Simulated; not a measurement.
# Cu_Zn-H in ZnO (P6_3mc), charge 0, part 2 of 2

Wanted: the geometry of Cu_Zn-H at charge 0 in ZnO (P6_3mc), and the states that it brings. We take a cell of 96 host atoms with 1 Cu put on a site of the host and 1 H added.

Plane-wave PAW DFT, LDA; relaxation and single points of a defect supercell.

So far. Step 2 (Relaxing the atoms, LDA): Neighbours of the added atoms: H97: O12 0.99, O35 2.09, O10 2.09 Å.

**3. Single point**

Level of this step: plane-wave PAW DFT, LDA; single point of a neutral defect supercell on the structure relaxed with LDA.

This run also reports how far each state near the gap is spread.

q0.point/input.yaml

```yaml
crystal:
  checkpoint: "../q0.relax_smeared.run"
  host: checkpoint
basis:
  ecutwfc: 420
  xc_grid: 2
hamiltonian:
  xc: lda
kpoints:
  mp_grid: { grid: [1, 1, 1] }
scf:
  occupations: { method: fermi_dirac, width: 0.01 }
  max_iter: 80
output:
  forces: true
  eigenvalues: true
  charged_corrections:
    epsilon: [5.17, 5.17, 5.22]
    static_epsilon: [9.39, 9.39, 10.09]
    defect_position: [0.5, 0.333333, 0.499404]
  eigenstates: { localisation: true }
  populations: true
  band_densities: [{ bands: [v1, v1] }, { bands: [c1, c1] }]
  write_density: true
  write_potential: true
  volumetric_format: npy
checkpoint:
  write: "../q0.point.run"
  compress: false
  write_wavefunctions: false
  write_every: 100000
```

On the command line:

```console
> dft run input.yaml --threads 4 --pin off --max-ram 7536MiB --backend cpu --events-out ev --progress --plain --runs-dir out
```

Numbers of over 12 decimals in the logs are rounded to 6 here.

The program printed:

```text
[...]
crystal.checkpoint: the structure is that of <dir>, a `relax` run, at its step 11: its result, under lda at a charge of 0 e; 97 atoms read, 0 with a starting moment; no density is read with it (checkpoint.read); crystal.structure_sha256 for this input is
[...]
Crystal: 97 atoms, lattice volume = 1087.775 Å³
Basis set: ecut = 420 eV, 21287 PW (Γ), exchange–correlation on 150×150×144 points (8 copies of the dense FFT grid, shifted against one another)
Bands: 533, of which v1, the nominal top of the filled ones, is band 436 counted from 1 (435 counted from 0)
Symmetry: 1 space group operations
[...]
k-points: 1
[...]
SCF iter   1: F=—  HF=-185818.005713 eV  |F-HF|=—  |Δ(HF+E_count)|=         —  Δρ=3.73e-2  dr2=1.55e1  ethr=1.77e-3  ⟨swp⟩=7.0  Hψ=2260  notcnv=0
[...]
SCF iter  14: F=-185816.708737 eV  HF=-185816.708737 eV  |F-HF|=5.15e-8  |Δ(HF+E_count)|=   1.34e-7  Δρ=2.96e-6  dr2=8.08e-8  ethr=1.15e-11  ⟨swp⟩=14.0  Hψ=4681  notcnv=0
SCF 1 converged in 14 iterations: F = -185816.708737 eV  dr2 = 8.08e-8
[...]
SCF converged after 14 iterations
Free energy (F): -185816.708737 eV
[...]
Internal energy: -185816.708737 eV  (E = F + TS)
E sigma→0 (E₀):  -185816.708737 eV
Fermi energy:    8.308269 eV
[...]
--- Forces (eV/Å), atoms counted from 1 ---
  atom   1  Zn     0.00130732     0.00073988     0.00094552
  atom   2  Zn     0.00097176     0.00175507     0.00108218
  [... 3 atoms left out ...]
  atom   6  Zn    -0.00168684     0.00585902    -0.00022497
  [... 5 atoms left out ...]
  atom  12  O      0.00023058    -0.00193561    -0.00302754
  [... 36 atoms left out ...]
  atom  49  Zn    -0.00125887    -0.00052068     0.00432785
  [... 2 atoms left out ...]
  atom  52  Cu     0.00013750     0.00480002    -0.00254997
  atom  53  Zn    -0.00339183    -0.00299807     0.00157111
  [... 4 atoms left out ...]
  atom  58  O      0.00343410    -0.00429068    -0.00005942
  [... 8 atoms left out ...]
  atom  67  O      0.00083770    -0.00526616    -0.00276115
  [... 9 atoms left out ...]
  atom  77  Zn    -0.00022074    -0.00001793     0.00310314
  [... 5 atoms left out ...]
  atom  83  O     -0.00045255    -0.00190057    -0.00094076
  [... 2 atoms left out ...]
  atom  86  Zn    -0.00017814    -0.00004151     0.00330267
  [... 11 atoms left out ...]
  max |Σ_I F_I| component: 5.17e-5 eV/Å
--- Band table (eV) ---
[...]
--- Löwdin populations: 97 sites ---
  site symbol       q [e]
     0     Zn     10.5757
     1     Zn     10.5740
  [... 3 atoms left out ...]
     5     Zn     10.5799
  [... 5 atoms left out ...]
    11      O      6.9784
  [... 36 atoms left out ...]
    48     Zn     10.5788
  [... 2 atoms left out ...]
    51     Cu     18.2637
    52     Zn     10.5797
  [... 4 atoms left out ...]
    57      O      7.1929
  [... 8 atoms left out ...]
    66      O      7.1747
  [... 9 atoms left out ...]
    76     Zn     10.5741
  [... 5 atoms left out ...]
    82      O      7.1718
  [... 2 atoms left out ...]
    85     Zn     10.5840
  [... 11 atoms left out ...]
  spilling = 0.010019 (of n_electrons = 872.000000)
--- Band densities, each state counted as filled ---
  window                                       electrons  max residual (eV)  cut levels
  bands: [v1, v1]                               2.000000             2.7e-9           0
  bands: [c1, c1]                               2.000000             4.7e-5           0
```

Run time: 70 s. Hardware: 4 threads of Arm Neoverse N1, shared host; peak memory 1.7 GiB; 4.4 min of CPU time.

Reading the cycles: dr2 is the Hartree energy of the density residual (eV), the measure of convergence; HF is the Harris–Foulkes estimate of the energy, which meets the free energy F at convergence.

From eigenstates.tsv, first k-point; energies on the run's zero. The participation number counts the atoms that a state is spread over, of 97; bands count from 0.

| spin | band | energy (eV) | occupation | participation | largest share on | share |
| --- | --- | --- | --- | --- | --- | --- |
| both | 430 | 7.417 | 2.00 | 59.9 | Cu52 | 0.07 |
| both | 431 | 7.482 | 2.00 | 3.5 | Cu52 | 0.52 |
| both | 432 | 7.532 | 2.00 | 66.8 | Cu52 | 0.05 |
| both | 433 | 7.573 | 2.00 | 79.7 | O23 | 0.02 |
| both | 434 | 7.881 | 2.00 | 3.4 | Cu52 | 0.53 |
| both | 435 | 8.123 | 2.00 | 5.0 | Cu52 | 0.42 |
| both | 436 | 8.493 | 0.00 | 41.1 | Cu52 | 0.13 |
| both | 437 | 11.049 | 0.00 | 77.0 | Zn86 | 0.02 |
| both | 438 | 11.108 | 0.00 | 76.7 | Zn30 | 0.02 |
| both | 439 | 11.373 | 0.00 | 59.1 | Zn30 | 0.04 |
| both | 440 | 11.411 | 0.00 | 63.9 | Zn78 | 0.03 |

Under LDA at the zone centre alone, the highest filled state is spread over 5 of 97 atoms, and the lowest empty one, 0.37 eV above it, is spread over 41 of 97 atoms.

Löwdin populations of the atoms near the centre, and their excess over far atoms of the same element, which can also hold differences between inequivalent host sites (the log counts sites from 0):

| atom | distance from the centre (Å) | electrons | excess |
| --- | --- | --- | --- |
| Cu52 | 0.61 | 18.264 | - |
| O58 | 1.82 | 7.193 | -0.053 |
| O83 | 2.08 | 7.172 | -0.074 |
| O67 | 2.09 | 7.175 | -0.071 |
| O12 | 2.47 | 6.978 | -0.267 |
| Zn49 | 3.09 | 10.579 | 0.003 |
| Zn6 | 3.12 | 10.580 | 0.004 |
| Zn53 | 3.14 | 10.580 | 0.004 |

Smooth density of the highest filled band in the ac plane at fractional y = 0.333, through the centre, with atoms of Zn and O and Cu and H within 0.45 Å of it.

Values in units of 1e-1 Å⁻³, 13 rows by 16 columns, each cell a mean:
```
0.0 0.0 0.0 0.0 0.0 0.1 0.0 0.0 0.0 0.0 0.0 0.0 0.0 0.0 0.0 0.0
0.0 0.0 0.0 0.0 0.0 0.0 0.0 0.0 0.0 0.0 0.0 0.0 0.0 0.0 0.0 0.0
0.0 0.0 0.0 0.0 0.0 0.1 0.0 0.1 0.1 0.0 0.0 0.0 0.0 0.0 0.0 0.0
0.0 0.0 0.0 0.0 0.0 0.1 0.0 0.6 1.0 0.0 0.0 0.0 0.0 0.0 0.0 0.0
0.0 0.0 0.0 0.0 0.0 0.0 0.0 0.1 0.2 0.0 0.0 0.0 0.0 0.0 0.0 0.0
0.0 0.0 0.0 0.0 0.0 0.0 0.0 0.1 4.4 0.7 0.0 0.0 0.0 0.0 0.0 0.0
0.0 0.0 0.0 0.0 0.0 0.0 0.0 0.0 3.8 1.3 0.0 0.0 0.0 0.0 0.0 0.0
0.0 0.0 0.0 0.0 0.0 0.0 0.0 0.0 0.0 0.0 0.0 0.0 0.0 0.0 0.0 0.0
0.0 0.0 0.0 0.0 0.0 0.0 0.0 0.0 0.0 0.0 0.0 0.0 0.0 0.0 0.0 0.0
0.0 0.0 0.0 0.0 0.0 0.0 0.0 0.0 0.0 0.0 0.0 0.0 0.0 0.0 0.0 0.0
0.0 0.0 0.0 0.0 0.0 0.0 0.0 0.0 0.1 0.0 0.0 0.0 0.0 0.0 0.0 0.0
0.0 0.0 0.0 0.0 0.0 0.0 0.0 0.0 0.0 0.0 0.0 0.0 0.0 0.0 0.0 0.0
0.0 0.0 0.0 0.0 0.0 0.0 0.0 0.0 0.0 0.0 0.0 0.0 0.0 0.0 0.0 0.0
```
Columns run along a (11.0 Å), rows up along c (10.3 Å). Atoms in or near the plane, at fractional coordinates: Zn at (0.34, 0.24), Zn at (0.00, 0.50), O at (0.00, 0.19), O at (0.29, 0.42), Zn at (0.33, 0.75), Zn at (0.00, 0.00), O at (0.00, 0.69), O at (0.33, 0.94), Zn at (0.83, 0.25), Cu at (0.55, 0.53), O at (0.50, 0.18), O at (0.83, 0.44), Zn at (0.83, 0.75), Zn at (0.50, 0.99) and more.

Smooth density of the lowest empty band in the ac plane at fractional y = 0.333, through the centre, with atoms of Zn and O and Cu and H within 0.45 Å of it.

Values in Å⁻³, 13 rows by 16 columns, each cell a mean:
```
0.00 0.00 0.00 0.00 0.00 0.01 0.00 0.00 0.00 0.00 0.00 0.00 0.00 0.01 0.00 0.00
0.00 0.00 0.00 0.00 0.00 0.01 0.00 0.00 0.00 0.00 0.00 0.00 0.00 0.00 0.00 0.00
0.00 0.00 0.00 0.00 0.00 0.00 0.00 0.00 0.00 0.00 0.00 0.00 0.00 0.00 0.00 0.00
0.01 0.00 0.00 0.00 0.00 0.00 0.00 0.01 0.01 0.00 0.00 0.00 0.00 0.00 0.00 0.00
0.00 0.00 0.00 0.00 0.00 0.00 0.00 0.01 0.02 0.00 0.00 0.00 0.00 0.00 0.00 0.00
0.00 0.00 0.00 0.00 0.00 0.00 0.00 0.01 0.19 0.03 0.00 0.00 0.00 0.00 0.00 0.00
0.00 0.00 0.00 0.00 0.00 0.00 0.00 0.00 0.08 0.03 0.00 0.00 0.00 0.00 0.00 0.00
0.00 0.00 0.00 0.00 0.01 0.00 0.00 0.00 0.00 0.00 0.00 0.00 0.00 0.01 0.00 0.00
0.00 0.00 0.00 0.00 0.00 0.00 0.00 0.00 0.00 0.00 0.00 0.00 0.00 0.00 0.00 0.00
0.00 0.00 0.00 0.00 0.00 0.00 0.00 0.00 0.00 0.00 0.00 0.00 0.00 0.00 0.00 0.00
0.01 0.00 0.00 0.00 0.00 0.00 0.00 0.01 0.01 0.00 0.00 0.00 0.00 0.00 0.00 0.00
0.00 0.00 0.00 0.00 0.00 0.00 0.00 0.00 0.00 0.00 0.00 0.00 0.00 0.00 0.00 0.00
0.00 0.00 0.00 0.00 0.00 0.00 0.00 0.00 0.00 0.00 0.00 0.00 0.00 0.00 0.00 0.00
```
Columns run along a (11.0 Å), rows up along c (10.3 Å). Atoms in or near the plane, at fractional coordinates: Zn at (0.34, 0.24), Zn at (0.00, 0.50), O at (0.00, 0.19), O at (0.29, 0.42), Zn at (0.33, 0.75), Zn at (0.00, 0.00), O at (0.00, 0.69), O at (0.33, 0.94), Zn at (0.83, 0.25), Cu at (0.55, 0.53), O at (0.50, 0.18), O at (0.83, 0.44), Zn at (0.83, 0.75), Zn at (0.50, 0.99) and more.

Electrostatic potential energy in the ac plane at fractional y = 0.333, through the centre, with atoms of Zn and O and Cu and H within 0.45 Å of it. With pseudopotentials it is smooth inside the atoms' cores, unlike the true potential.

Ten even steps from '0' (-37 eV) to '9' (13 eV), each cell a mean:
```
1269999983027620137999996114741
4689999971016854469999995003875
9999999996458998899999998447999
9999999998789999999999998778999
9999999963236999999999985324899
7999999841014875699999973002698
0389999852025720169999973113661
0289999986468830169999997546860
4699999999999986689999999999985
7899999999999986347999999999987
2479999999999971003899999999853
0158999999999972003899999889730
1269999733699996447999996114741
5689974200289999999999995003875
9999951321599999999999998447999
9999987887889999999999998778999
9999999985447999999999985324799
7899999862014798899999973002698
0389999852003751269999973112662
0289999974336730059999997546860
4699999998789963479999999989985
7899999999999987899999999999987
2479999999999853368999999999863
0158999998788620037999999889730
```
Columns run along a (11.0 Å; values clipped at the 3rd and 97th percentile), rows up along c (10.3 Å). Atoms in or near the plane, at fractional coordinates: Zn at (0.34, 0.24), Zn at (0.00, 0.50), O at (0.00, 0.19), O at (0.29, 0.42), Zn at (0.33, 0.75), Zn at (0.00, 0.00), O at (0.00, 0.69), O at (0.33, 0.94), Zn at (0.83, 0.25), Cu at (0.55, 0.53), O at (0.50, 0.18), O at (0.83, 0.44), Zn at (0.83, 0.75), Zn at (0.50, 0.99) and more.

From the caveats of place-levels on the LDA run of this state at the zone centre alone, each cut to its opening words:

- charge 0: its only k-point is the zone centre, where a defect's energies can be off by tenths of an eV or more
- charge 0: its displacements don't fall off away from the defect: farther atoms stand 0.021 Å off the host's places

**4. Results**

```yaml
charge: 0
total_moment: none, the run has no spin polarisation
energy_gained_in_the_first_finished_relaxation_of_this_state_as_set_up: 3.15 eV, from the start as set up
largest_displacement_from_the_places_given_at_the_start: 0.61 Å
atoms_nearest_to_the_centre: Cu 0.61, O 1.82, O 2.08, O 2.09, O 2.47, Zn 3.09, Zn 3.12, Zn 3.14 Å
highest_filled_state_at_the_first_k_point: spread over 5 of 97 atoms
lowest_empty_state_at_the_first_k_point: 0.37 eV above it, spread over 41 of 97 atoms
```

**Reading.** At charge 0 the cell relaxes by 3.15 eV from its start (a figure that depends in part on that start) in its first finished relaxation; after the last one (LDA) atoms stand up to 0.61 Å from the places given at the start; at the first k-point the highest filled state is spread over 5 of 97 atoms and the lowest empty one lies 0.37 eV above it. place-levels (LDA) holds charge 0 at 0 μB (lowest) and 2 μB (0.27 eV over the lowest). The energy fell by 3.148 eV from the randomly displaced start; against the sites as typed, Cu52 ends farthest off, by 0.61 Å, once the mean shift is taken out. Keep in mind: sampling at the zone centre alone can move energies of charged and open-shell states by tenths of an eV or more in cells of this size; LDA makes the gap too small and tends to spread out bound carriers.

[Logs are printed without paths, hosts, clocks, repeated set-up lines and the standing remarks that a program may print on its own settings, such as how far it seeks lower states.]

[Hosts, paths, dates, database ids (printed as entryN), source tags and the programs' standing remarks are cut or masked in the printed files.]

[A defect's name tells the site on which it was built; relaxed atoms can leave that site.]

[For some hosts the program warned that the k-mesh of the response run may be too coarse for force constants and the static dielectric constant; such warnings are not shown here.]
